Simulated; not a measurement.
# CsYbF3 (Pm-3m): phonon inputs changed, part 3 of 3

Wanted: the effect of changed and faulty phonon settings on CsYbF3 (Pm-3m).

DFT PBEsol+U, scalar-relativistic, plane waves, PAW.

So far, highest frequency on the path or at a solved wavevector (cm⁻¹): step 3 (response at finite wavevector) 453.

## (5) Test: Gaussian smearing 0.01 eV (continued)

Without the LO-TO term. Patterns of degenerate modes are one choice out of their space. The modes at Γ (shares of kinetic energy by element, %):

```
mode  frequency (cm⁻¹)  symmetry  Cs %  Yb %  F %
   1               0.0  acoustic    37    48   16
   2               0.0  acoustic    37    48   16
   3               0.0  acoustic    37    48   16
   4              58.0       T1u    62    22   16
   5              58.0       T1u    62    22   16
   6              58.0       T1u    62    22   16
   7              86.2       T2u     0     0  100
   8              86.2       T2u     0     0  100
   9              86.2       T2u     0     0  100
  10             112.2       T1u     1    25   74
  11             112.2       T1u     1    25   74
  12             112.2       T1u     1    25   74
  13             335.1       T1u     0     6   94
  14             335.1       T1u     0     6   94
  15             335.1       T1u     0     6   94
```

With Gaussian smearing 0.01 eV the modes at Γ move by less than 0.1 cm⁻¹. The gap is many times the width, so the smearing changes the occupations by next to nothing.

## (6) Test: a typed displacement of 0.03 Å

The change under test: a typed displacement of 0.03 Å. A short step drowns in force noise and a long one picks up anharmonic terms. Against the base run the input also has finite displacements, to which this key belongs, in place of linear response, in the unit cell and no typed dielectric and Born tensors.

Input file input.yaml:

```yaml
crystal:
  lattice:
    - [4.5824617149, 0.0, 0.0]
    - [0.0, 4.5824617149, 0.0]
    - [0.0, 0.0, 4.5824617149]
  atoms:
    - { symbol: Cs, position: [0.0, 0.0, 0.0] }
    - { symbol: Yb, position: [0.5, 0.5, 0.5] }
    - { symbol: F, position: [0.0, 0.5, 0.5] }
    - { symbol: F, position: [0.5, 0.5, 0.0] }
    - { symbol: F, position: [0.5, 0.0, 0.5] }
kpoints:
  mp_grid: { grid: [8, 8, 8] }
hamiltonian:
  xc: pbesol
  hubbard: { sites: [{ species: Yb, l: f, u_eff: 6.0 }] }
scf:
  occupations: { method: fixed }
output:
  eigenvalues: true
phonons:
  method: fd
  supercell: [1, 1, 1]
  amplitude: 0.03
```

The run is started by

```
$ dft run input.yaml --threads 4 --pin off --max-ram 14336MiB --backend cpu --events-out ev --progress --plain --runs-dir out
```

Numbers of over 12 decimals in the logs are rounded to 6 here.

Log:

```text
[...]
Crystal: 5 atoms, lattice volume = 96.227 Å³
Basis set: ecut = 420 eV, 1863 PW (Γ), exchange–correlation on 64×64×64 points (8 copies of the dense FFT grid, shifted against one another)
Bands: 33, of which v1, the nominal top of the filled ones, is band 27 counted from 1 (26 counted from 0)
Symmetry: 48 space group operations
k-points: 35 of 512
[...]
SCF iter   1: F=—  HF=-21673.978605 eV  |F-HF|=—  |Δ(HF+E_count)|=         —  Δρ=9.48e-2  dr2=7.64e0  ethr=3.10e-3  ⟨swp⟩=5.2  Hψ=4438  notcnv=0  defer=122
[...]
SCF iter  12: F=-21671.672402 eV  HF=-21671.672402 eV  |F-HF|=6.18e-11  |Δ(HF+E_count)|=   1.59e-9  Δρ=2.37e-7  dr2=4.84e-11  ethr=1.85e-12  ⟨swp⟩=13.6  Hψ=7755  notcnv=0
SCF 1 converged in 12 iterations: F = -21671.672402 eV  dr2 = 4.84e-11
[...]
Symmetry: 6 space group operations
k-points: 65 of 512 (time reversal used)
[...]
SCF iter  10: F=-21671.671906 eV  HF=-21671.671906 eV  |F-HF|=1.46e-11  |Δ(HF+E_count)|=  2.47e-10  Δρ=1.27e-7  dr2=2.08e-11  ethr=1.00e-12  ⟨swp⟩=5.5  Hψ=9537  notcnv=0
SCF 2 converged in 10 iterations: F = -21671.671906 eV  dr2 = 2.08e-11
[...]
SCF iter  10: F=-21671.669344 eV  HF=-21671.669344 eV  |F-HF|=3.64e-12  |Δ(HF+E_count)|=  1.24e-10  Δρ=1.09e-7  dr2=1.30e-11  ethr=1.00e-12  ⟨swp⟩=5.3  Hψ=9457  notcnv=0
SCF 3 converged in 10 iterations: F = -21671.669344 eV  dr2 = 1.30e-11
Symmetry: 2 space group operations
k-points: 150 of 512 (time reversal used)
[...]
SCF iter  10: F=-21671.671115 eV  HF=-21671.671115 eV  |F-HF|=4.37e-11  |Δ(HF+E_count)|=  1.09e-10  Δρ=3.80e-7  dr2=8.32e-11  ethr=1.00e-12  ⟨swp⟩=6.0  Hψ=22944  notcnv=0
SCF 4 converged in 10 iterations: F = -21671.671115 eV  dr2 = 8.32e-11
SCF converged after 12 iterations
Free energy (F): -21671.672402 eV
[...]
Internal energy: -21671.672402 eV  (E = F + TS)
E sigma→0 (E₀):  -21671.672402 eV
Fermi energy:    8.555501 eV
[...]
--- Band table (eV; the first three rows and the last of 35) ---
  k-point 0: bands = [... 23 lower, 8.4002, 8.5555, 8.5555, 8.5555, 10.2917, 11.7905, 11.7905, 12.6946, ... 2 higher]
  k-point 1: bands = [... 23 lower, 8.3995, 8.5289, 8.5481, 8.5481, 10.5430, 11.9081, 11.9949, 12.7765, ... 2 higher]
  k-point 2: bands = [... 23 lower, 8.3980, 8.4783, 8.5344, 8.5344, 11.1626, 12.2137, 12.5479, 13.0104, ... 2 higher]
  k-point 34: bands = [... 23 lower, 8.3010, 8.3553, 8.3553, 8.3553, 12.6060, 12.6060, 12.6060, 14.9385, ... 2 higher]
Occupation matrices written to <dir>
--- Phonons: 3 displaced members + reference (amplitude 0.03 Å, Σ member SCF iterations 30) ---
  symmetry images taken by strict's conditions (phonons.symmetry_images: auto; settled by no image being taken that strict refuses)
  ASR residual: 1.688e-3 → 0.000e0 eV/Å²; symmetrization residual: 7.235e-4 eV/Å²
  largest component of a force at the reference: 4.0e-29 eV/Å
  ASR residual per site (eV/Å²): 2.41e-4 1.69e-3 2.91e-4 2.91e-4 2.91e-4
[...]
```

It took 34 s on 4 threads of Arm Neoverse V1, shared host; peak memory 0.89 GiB; 2.2 min of CPU time.

This step gave:

```
sum-rule residual before enforcement                    : 0.001688 eV/Å²
highest optical mode at the zone centre (no LO-TO term) : 335.2 cm⁻¹
lowest optical zone-centre mode                         : 58.12 cm⁻¹
```

Without the LO-TO term. Patterns of degenerate modes are one choice out of their space. The modes at Γ (shares of kinetic energy by element, %):

```csv
mode,frequency (cm⁻¹),symmetry,Cs %,Yb %,F %
1,0.0,acoustic,37,48,16
2,0.0,acoustic,37,48,16
3,0.0,acoustic,37,48,16
4,58.1,T1u,62,22,16
5,58.1,T1u,62,22,16
6,58.1,T1u,62,22,16
7,86.1,T2u,0,0,100
8,86.1,T2u,0,0,100
9,86.1,T2u,0,0,100
10,112.1,T1u,1,25,74
11,112.1,T1u,1,25,74
12,112.1,T1u,1,25,74
13,335.2,T1u,0,6,94
14,335.2,T1u,0,6,94
15,335.2,T1u,0,6,94
```

With finite displacements and a typed displacement of 0.03 Å in place of linear response, the modes at Γ move by up to 0.1 cm⁻¹.

## (7) Results

```
highest optical mode at the zone centre (no LO-TO term), base                           : 335 cm⁻¹
lowest optical zone-centre mode, base                                                   : 58.0 cm⁻¹
highest optical mode at the zone centre (no LO-TO term), Gaussian smearing 0.01 eV      : 335 cm⁻¹
lowest optical zone-centre mode, Gaussian smearing 0.01 eV                              : 58.0 cm⁻¹
highest optical mode at the zone centre (no LO-TO term), a typed displacement of 0.03 Å : 335 cm⁻¹
lowest optical zone-centre mode, a typed displacement of 0.03 Å                         : 58.1 cm⁻¹
```

What this shows: With three SCF iterations the run did not converge: too few SCF iterations. With Gaussian smearing 0.01 eV the modes at Γ move by less than 0.1 cm⁻¹. The gap is many times the width, so the smearing changes the occupations by next to nothing. With finite displacements and a typed displacement of 0.03 Å in place of linear response, the modes at Γ move by up to 0.1 cm⁻¹. Spin-orbit coupling is left out, which can matter for the heavy elements here. These are harmonic frequencies at zero temperature: anharmonic shifts, linewidths and thermal expansion are left out.

[Logs are printed without paths, hosts, clocks, repeated set-up lines and the standing remarks that a program may print on its own settings, such as how far it seeks lower states.]

[Hosts, paths, dates, database ids (printed as entryN), source tags and the programs' standing remarks are cut or masked in the printed files.]
